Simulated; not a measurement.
## λ, α²F and ρ(T) of B2Ru (Pmmn)

How good a conductor is B2Ru (Pmmn) when only phonons scatter, and how much computing does the answer need?

Program: an electronic-structure code. Level of theory: DFT PBEsol, scalar-relativistic, plane waves, PAW; PAW set soft_1. Results are calculated unless marked as measured.

**Measured values to reproduce.**

For RuB2 (arc-melted polycrystal), “Possible multigap Type-I superconductivity in the layered Boride RuB2” (2017, arxiv:1709.06954) gives, by low-temperature heat capacity: Sommerfeld coefficient γ (normal-state electronic specific heat coefficient, 250 Oe data) 1.65 ± 0.02 mJ/(mol K²).

### 1. Starting point

Symmetry: Pmmn, No. 59, orthorhombic system. The conventional cell has a = 2.865 Å, b = 4.645 Å, c = 4.045 Å, α = 90.00°, β = 90.00°, γ = 90.00°. Nearest to B lie 3 B at 1.77 to 1.90 Å and 4 Ru at 2.16 to 2.25 Å. Nearest to Ru lie 8 B at 2.16 to 2.25 Å. Farther neighbours are not listed.

### 2. Relaxing cell and atoms

The structure is brought to rest under this functional.

input.yaml reads:

```yaml
crystal:
  lattice:
    - [2.865, 0.0, 0.0]
    - [0.0, 4.645, 0.0]
    - [0.0, 0.0, 4.045]
  atoms:
    - { symbol: B, position: [0.0, 0.809, 0.361] }
    - { symbol: B, position: [0.0, 0.191, 0.361] }
    - { symbol: B, position: [0.5, 0.309, 0.639] }
    - { symbol: B, position: [0.5, 0.691, 0.639] }
    - { symbol: Ru, position: [0.0, 0.0, 0.8492] }
    - { symbol: Ru, position: [0.5, 0.5, 0.1508] }
kpoints:
  mp_grid: { grid: [8, 6, 6] }
hamiltonian:
  xc: pbesol
  pseudopotentials: { kind: paw, paw: { folder: soft_1 }, xc_functional: pbe }
scf:
  occupations: { method: gaussian, width: 0.1 }
output:
  forces: true
  stress: true
  eigenvalues: true
relax:
  adjacent_minimum: "off"
  f_tol: 0.005
  max_steps: 80
  cell: { stress_tol: 0.05 }
```

Launch:

```console
$ dft run input.yaml --threads 16 --pin off --max-ram 92160MiB --backend cuda --events-out ev --progress --plain --runs-dir out --max-vram 78GiB
```

Numbers of over 12 decimals in the logs are rounded to 6 here.

The program printed:

```text
Engine: dft, aarch64-unknown-linux-gnu
Pseudopotentials: kind: paw
Pseudopotential: B, paw, valence charge 3, recommended cutoff 420 eV (normal), soft_1/B.paw
Pseudopotential: Ru, paw, valence charge 16, recommended cutoff 420 eV (normal), soft_1/Ru.paw
Functional definition: PBEsol
  exchange = pbesol_x
  correlation = pbesol_c
[...]
Crystal: 6 atoms, lattice volume = 53.831 Å³
Basis set: ecut = 420 eV, 1051 PW (Γ), exchange–correlation on 40×64×60 points (8 copies of the dense FFT grid, shifted against one another)
Bands: 28, of which v1, the nominal top of the filled ones, is band 22 counted from 1 (21 counted from 0)
Symmetry: 8 space group operations
Space group: Pmmn (ITA 59), of the structure as read, at distance tolerance 3.8e-5 Å
k-points: 80 of 288
Non-local potential: B, projectors of the file, l = 0: 2, l = 1: 2, l = 2: 1
Non-local potential: Ru, projectors of the file, l = 0: 3, l = 1: 2, l = 2: 2, l = 3: 1
PAW form: soft (Blöchl's): semilocal exchange-correlation on the pseudo side does not see the compensation charge
PAW frozen core: B, regenerated for the run's functional, and the local potential with it (the file was generated under x = pbe(κ = 0.804, μ = 0.219515), c = pbe(β = 0.066725))
PAW frozen core: Ru, regenerated for the run's functional, and the local potential with it (the file was generated under x = pbe(κ = 0.804, μ = 0.219515), c = pbe(β = 0.066725))
PAW one-centre angular grid: B, 110 points (default); XC on 64 Gauss nodes
PAW one-centre angular grid: Ru, 590 points (default); XC on 64 Gauss nodes
Initial density: superposition of atomic densities (chi_scale 0.1, normalization cell, long waves kept (reshape's long-wave potential 0.00 eV rms))
Initial wavefunctions: pseudopotential atomic-orbital guess
[...]
Functional: x = pbesol(κ = 0.804, μ = 0.123457), c = pbesol(β = 0.046)
SCF iter   1: F=—  HF=-12252.520829 eV  |F-HF|=—  |Δ(HF+E_count)|=         —  Δρ=2.00e-1  dr2=3.58e1  ethr=3.10e-3  ⟨swp⟩=5.2  Hψ=8988  notcnv=0
preconditioner: auto → Kerker (q_TF=auto, 2.638 Å⁻¹)  [metal: Δε(μ)=0.060 eV  Ē_g=8.937 eV  σ=0.100 eV  W_gap=0.33  n_scr=14 (ndim 8)  ℏωp=26.8 eV  f_vac=0.000  D(μ)=2.47/eV (n_scr^D=20)]
SCF iter   2: F=—  HF=-12247.197360 eV  |F-HF|=—  |Δ(HF+E_count)|=    5.32e0  Δρ=9.40e-2  dr2=8.34e0  ethr=3.10e-3  ⟨swp⟩=2.9  Hψ=5222  notcnv=0
[...]
SCF iter   8: F=-12245.656438 eV  HF=-12245.656438 eV  |F-HF|=3.50e-9  |Δ(HF+E_count)|=   6.79e-9  Δρ=5.74e-6  dr2=1.68e-8  ethr=2.27e-10  ⟨swp⟩=5.2  Hψ=11455  notcnv=0
SCF 1 converged in 8 iterations: F = -12245.656438 eV  dr2 = 1.68e-8
  greatest PAW one-centre occupation: 1.000 electrons in one spin orbital (limit 2), on the Ru atom at site 5 (counted from 0), in its partial waves of l = 0
relax step   1: F+E_penalty+E_count = -12245.65643808 eV  Δ(F+E_penalty+E_count) = +0.000e0 eV  max|allowed force component| = 5.088e-1 eV/Å  Δτ_max = 0.0000 Å  P = -4.653 GPa  Ω = 53.831 Å³  (8 SCF iters, dr2 threshold 1.00e-7 eV, accepted)
[...]
Crystal: 6 atoms, lattice volume = 53.058 Å³
Basis set: ecut = 420 eV, 1047 PW (Γ), exchange–correlation on 40×64×60 points (8 copies of the dense FFT grid, shifted against one another)
[...]
iter 1 solved again at ethr=3.78e-5 eV; its pass at ethr=3.10e-3 eV (dr2=1.66e-2 eV) is discarded
SCF iter   1: F=—  HF=-12245.688430 eV  |F-HF|=—  |Δ(HF+E_count)|=         —  Δρ=4.34e-3  dr2=1.62e-2  ethr=3.78e-5  ⟨swp⟩=1.0  Hψ=10777  notcnv=0
preconditioner: auto → Kerker (q_TF=auto, 2.644 Å⁻¹)  [metal: Δε(μ)=0.039 eV  Ē_g=8.461 eV  σ=0.100 eV  W_gap=0.22  n_scr=14 (ndim 8)  ℏωp=27.0 eV  f_vac=0.000  D(μ)=1.28/eV (n_scr^D=8)]
SCF iter   2: F=—  HF=-12245.686219 eV  |F-HF|=—  |Δ(HF+E_count)|=   2.21e-3  Δρ=2.41e-3  dr2=5.13e-3  ethr=3.67e-5  ⟨swp⟩=1.0  Hψ=2240  notcnv=0
[...]
SCF iter   6: F=-12245.685115 eV  HF=-12245.685115 eV  |F-HF|=2.65e-9  |Δ(HF+E_count)|=   1.24e-8  Δρ=2.70e-6  dr2=4.59e-9  ethr=2.81e-10  ⟨swp⟩=2.3  Hψ=8398  notcnv=0
SCF 2 converged in 6 iterations: F = -12245.685115 eV  dr2 = 4.59e-9
relax step   2: F+E_penalty+E_count = -12245.68511457 eV  Δ(F+E_penalty+E_count) = -2.868e-2 eV  max|allowed force component| = 3.157e-1 eV/Å  Δτ_max = 0.0086 Å  P = -0.204 GPa  Ω = 53.058 Å³  energy of the carried Pulay correction = +1.228e-3 eV  (6 SCF iters, dr2 threshold 6.00e-7 eV, accepted)
[...]
relax step   3: F+E_penalty+E_count = -12245.69615333 eV  Δ(F+E_penalty+E_count) = -1.104e-2 eV  max|allowed force component| = 8.166e-2 eV/Å  Δτ_max = 0.0132 Å  P = +0.542 GPa  Ω = 52.964 Å³  energy of the carried Pulay correction = +1.378e-3 eV  (6 SCF iters, dr2 threshold 6.00e-7 eV, accepted)
[...]
relax step   4: F+E_penalty+E_count = -12245.69748403 eV  Δ(F+E_penalty+E_count) = -1.331e-3 eV  max|allowed force component| = 3.215e-2 eV/Å  Δτ_max = 0.0074 Å  P = +0.026 GPa  Ω = 53.033 Å³  energy of the carried Pulay correction = +1.269e-3 eV  (6 SCF iters, dr2 threshold 6.00e-7 eV, accepted)
[...]
relax step   5: F+E_penalty+E_count = -12245.69747357 eV  Δ(F+E_penalty+E_count) = +1.046e-5 eV  max|allowed force component| = 7.778e-3 eV/Å  Δτ_max = 0.0015 Å  P = -0.069 GPa  Ω = 53.067 Å³  energy of the carried Pulay correction = +1.214e-3 eV  (6 SCF iters, dr2 threshold 7.02e-8 eV, accepted)
[...]
relax step   6: F+E_penalty+E_count = -12245.69751802 eV  Δ(F+E_penalty+E_count) = -4.445e-5 eV  max|allowed force component| = 1.434e-4 eV/Å  Δτ_max = 0.0003 Å  P = +0.000 GPa  Ω = 53.050 Å³  energy of the carried Pulay correction = +1.242e-3 eV  (6 SCF iters, dr2 threshold 5.48e-8 eV, accepted)
[...]
SCF iter   8: F=-12245.696285 eV  HF=-12245.696285 eV  |F-HF|=0.00e0  |Δ(HF+E_count)|=    0.00e0  Δρ=4.94e-10  dr2=1.72e-16  ethr=1.00e-12  ⟨swp⟩=1.4  Hψ=5141  notcnv=0
SCF 7 converged in 8 iterations: F = -12245.696285 eV  dr2 = 1.72e-16
relax step   7: F+E_penalty+E_count = -12245.69628527 eV  Δ(F+E_penalty+E_count) = +1.233e-3 eV  max|allowed force component| = 4.524e-4 eV/Å  Δτ_max = 0.0000 Å  P = -0.012 GPa  Ω = 53.050 Å³  stress off target by 2.02e-2 GPa  SCF on the basis re-selected at this cell (its energy is not comparable with the rows above)  (8 SCF iters)
basis re-selected at this cell: Δ(F+E_penalty+E_count) = +1.233e-3 eV, ΔP = -0.012 GPa vs the last step (what re-selecting the basis moved, of the pressure what is left beyond the Pulay correction that the steps carried, after the strain that the cell walked since its last selection, with what the two solves' SCF thresholds leave and, on support functions, any second-order correction that the steps lacked; it is no measure of the basis error at this ecutwfc). The dense FFT grid was sized anew with the basis: this SCF ran on 20×32×27 points, the steps before it on 20×32×30, so part of this shift can come from that change (see relax.cell in the input reference). [rest of the remark cut]
SCF converged after 8 iterations
Free energy (F): -12245.696285 eV
Harris-Foulkes:  -12245.696285 eV  (|F-HF|=0.00e0)
Internal energy: -12245.689607 eV  (E = F + TS)
E sigma→0 (E₀):  -12245.692946 eV
Entropy (-TS):   -0.006678 eV (-1.113 meV/atom)
Fermi energy:    17.853317 eV
--- Per-component energies (eV) ---
  E_band       = -187.723034
  E_kinetic    = 1122.291650
  E_local      = -3394.483055  (includes V_loc(G=0)·N_el)
  E_nonlocal   = 859.324537
  E_hartree    = 1198.481104
  E_xc         = -471.582539
  E_vxc        = -587.019900  (∫ρ·V_xc dr)
  E_paw        = -7180.676300  (= ΣΔE_a)
  E_vpaw       = -584.799649  (= ΣTr[D̂ρ^β])
  E_aug_tail   = 0.001176  (compensation charges beyond the density's cutoff)
  E_ewald      = -4379.611617
  E_core_change = 0.565437  (= ΣΔE_core)
  E_smearing   = -0.006678  (= −TS)
  E_closure    = 0.000000  (closes the sum)
  Σ components = -12245.696285   (vs F -12245.696285, Δ=0.00e0)
--- Forces (eV/Å), atoms counted from 1 ---
  atom   1  B      0.00000000     0.00003718     0.00007448
  atom   2  B      0.00000000    -0.00003718     0.00007448
  atom   3  B      0.00000000     0.00003718    -0.00007448
  atom   4  B      0.00000000    -0.00003718    -0.00007448
  atom   5  Ru     0.00000000     0.00000000     0.00045244
  atom   6  Ru     0.00000000     0.00000000    -0.00045244
  max |Σ_I F_I| component: 1.08e-19 eV/Å
--- Stress (GPa, compression-positive) ---
       -0.006796       0.000000       0.000000
        0.000000      -0.010167       0.000000
        0.000000       0.000000      -0.020166
  P = ⅓ Tr σ = -0.0124 GPa (-0.124 kbar)
--- Band table (eV; the first three rows and the last of 80) ---
  k-point 0: bands = [... 18 lower, 14.7351, 15.6292, 15.9635, 16.5975, 17.7989, 19.6429, 21.8974, 21.9755, ... 2 higher]
  k-point 1: bands = [... 18 lower, 14.4931, 15.7714, 16.0096, 16.3597, 18.3909, 19.2342, 21.5250, 21.9454, ... 2 higher]
  k-point 2: bands = [... 18 lower, 14.2787, 15.7713, 15.7972, 15.9358, 18.0049, 19.7011, 19.7412, 21.8957, ... 2 higher]
  k-point 79: bands = [... 18 lower, 14.6278, 14.6278, 15.2272, 15.2272, 18.7155, 18.7155, 18.8698, 18.8698, ... 2 higher]
--- Relaxed structure (6 steps of the walk, 6 accepted, 1 SCFs on fresh bases) ---
  F+E_penalty+E_count = -12245.69628527 eV   max|allowed force component| = 4.524e-4 eV/Å   (the final SCF, on the basis selected at the relaxed cell)
  cell:  # Å, volume = 53.0497 Å³
    - [2.855246, 0.0, 0.0]
    - [0.0, 4.618891, 0.0]
    - [0.0, 0.0, 4.022553]
  atoms:
    - { symbol: B, position: [0.0, 0.803156, 0.362763] }
    - { symbol: B, position: [0.0, 0.196844, 0.362763] }
    - { symbol: B, position: [0.5, 0.303156, 0.637237] }
    - { symbol: B, position: [0.5, 0.696844, 0.637237] }
    - { symbol: Ru, position: [0.0, 0.0, 0.849108] }
    - { symbol: Ru, position: [0.5, 0.5, 0.150892] }
```

Wall time 8.7 s (1 × NVIDIA GB200 with 16 threads of Arm Neoverse V2, shared host); peak memory 1.1 GiB.

Relaxation path:

```csv
step,energy less that of the first step (eV),largest force component (eV/Å),pressure (GPa),volume (Å³)
1,0.0000,0.5088,-4.65,53.83
2,-0.0287,0.3157,-0.20,53.06
3,-0.0397,0.0817,0.54,52.96
4,-0.0410,0.0321,0.03,53.03
5,-0.0410,0.0078,-0.07,53.07
6,-0.0411,0.0001,0.00,53.05
7*,-0.0398,0.0005,-0.01,53.05
```

Relaxation steps marked * repeat the geometry before them on a plane-wave basis chosen anew for their cell, so energy and pressure can jump there.

The run keeps the 8 symmetry operations that it works with, so distortions that break them were not tested.

```csv
"conventional cell, symmetrised",before,after,change
a (Å),2.865,2.855,-0.3 %
b (Å),4.645,4.619,-0.6 %
c (Å),4.045,4.023,-0.6 %
volume (Å³/atom),8.97,8.84,-1.5 %
```

The atoms that moved most (Å, as changes of fractional coordinates times the final cell):

```csv
atom,dx,dy,dz,length
B1,0.000,-0.027,0.007,0.028
B2,0.000,0.027,0.007,0.028
B3,0.000,-0.027,-0.007,0.028
B4,0.000,0.027,-0.007,0.028
```

This step gave:

```yaml
pressure: -0.01238 GPa
volume_per_atom: 8.842 Å³/atom
metallic_on_mesh: yes
gap_on_the_k_mesh: 0 eV
```

The largest force is now 4.5e-4 eV/Å and the largest stress component 0.020 GPa.

### 3. Tight relaxation

Residual forces and stress shift phonon frequencies, so the cell is relaxed again, with tight thresholds and the mesh and smearing of this input.

input.yaml reads:

```yaml
crystal:
  lattice:
    - [2.8552459026, 0.0, 0.0]
    - [0.0, 4.6188912933, 0.0]
    - [0.0, 0.0, 4.0225534629]
  atoms:
    - { symbol: B, position: [0.0, 0.8031557777, 0.3627634379] }
    - { symbol: B, position: [0.0, 0.1968442223, 0.3627634379] }
    - { symbol: B, position: [0.5, 0.3031557777, 0.6372365621] }
    - { symbol: B, position: [0.5, 0.6968442223, 0.6372365621] }
    - { symbol: Ru, position: [0.0, 0.0, 0.8491075583] }
    - { symbol: Ru, position: [0.5, 0.5, 0.1508924417] }
kpoints:
  mp_grid: { grid: [10, 6, 8] }
hamiltonian:
  xc: pbesol
  pseudopotentials: { kind: paw, paw: { folder: soft_1 }, xc_functional: pbe }
scf:
  occupations: { method: methfessel_paxton, width: 0.2 }
output:
  forces: true
  stress: true
  eigenvalues: true
relax:
  adjacent_minimum: "off"
  f_tol: 0.001
  max_steps: 60
  cell: { stress_tol: 0.01 }
```

The program printed:

```text
[the first part of the log is left out]
  E_closure    = 0.000000  (closes the sum)
  Σ components = -12245.686709   (vs F -12245.686709, Δ=0.00e0)
--- Forces (eV/Å), atoms counted from 1 ---
  atom   1  B      0.00000000    -0.00006982     0.00005122
  atom   2  B      0.00000000     0.00006982     0.00005122
  atom   3  B     -0.00000000    -0.00006982    -0.00005122
  atom   4  B      0.00000000     0.00006982    -0.00005122
  atom   5  Ru     0.00000000    -0.00000000     0.00003281
[...]
--- Relaxed structure (6 steps of the walk, 6 accepted, 2 SCFs on fresh bases) ---
[...]
cell:  # Å, volume = 53.0527 Å³
    - [2.850584, 0, 0]
    - [0, 4.624695, 4.334354029465769e-19]
    - [0, 3.774752360150356e-19, 4.024299]
  atoms:
    - { symbol: B, position: [0, 0.804008, 0.362465] }
    - { symbol: B, position: [0, 0.195992, 0.362465] }
    - { symbol: B, position: [0.5, 0.304008, 0.637535] }
    - { symbol: B, position: [0.5, 0.695992, 0.637535] }
    - { symbol: Ru, position: [0, 0, 0.848499] }
    - { symbol: Ru, position: [0.5, 0.5, 0.151501] }
[key lines of the parts left out:]
P = ⅓ Tr σ = -0.0007 GPa (-0.007 kbar)
```

Run time: 11 s. Hardware: 1 × NVIDIA GB200 with 16 threads; peak memory 1.1 GiB; 39 s of CPU time.

Relaxation path:

```csv
step,energy less that of the first step (eV),largest force component (eV/Å),pressure (GPa),volume (Å³)
1,0.0000,0.0444,0.01,53.05
2,-0.0004,0.0363,-0.02,53.06
3,-0.0006,0.0124,0.04,53.05
4,-0.0006,0.0013,0.00,53.05
5,-0.0006,0.0003,0.00,53.05
6,-0.0006,0.0003,0.00,53.05
7,-0.0006,0.0001,0.00,53.05
8,-0.0006,0.0001,0.00,53.05
```

The log counts 2 steps on a newly chosen plane-wave basis, not all of them marked here; energy and pressure can jump at such steps.

```csv
"conventional cell, symmetrised",before,after,change
a (Å),2.855,2.851,-0.2 %
b (Å),4.619,4.625,+0.1 %
c (Å),4.023,4.024,+0.0 %
volume (Å³/atom),8.84,8.84,+0.0 %
```

Final coordinates:

```xyz
6
Lattice="2.8506 0.0000 0.0000 0.0000 4.6247 0.0000 0.0000 0.0000 4.0243" Properties=species:S:1:pos:R:3 pbc="T T T"
B     0.0000    3.7183    1.4587
B     0.0000    0.9064    1.4587
B     1.4253    1.4059    2.5656
B     1.4253    3.2187    2.5656
Ru    0.0000    0.0000    3.4146
Ru    1.4253    2.3123    0.6097
```

Numbers from this step:

- pressure: -7.05e-4 GPa

The largest force is now 7.0e-5 eV/Å and the largest stress component 0.0026 GPa, small enough for phonons.

(Part 1 of 3 ends here.)

[Logs are printed without paths, hosts, clocks, repeated set-up lines and the standing remarks that a program may print on its own settings, such as how far it seeks lower states.]

[Hosts, paths, dates, database ids (printed as entryN), source tags and the programs' standing remarks are cut or masked in the printed files.]
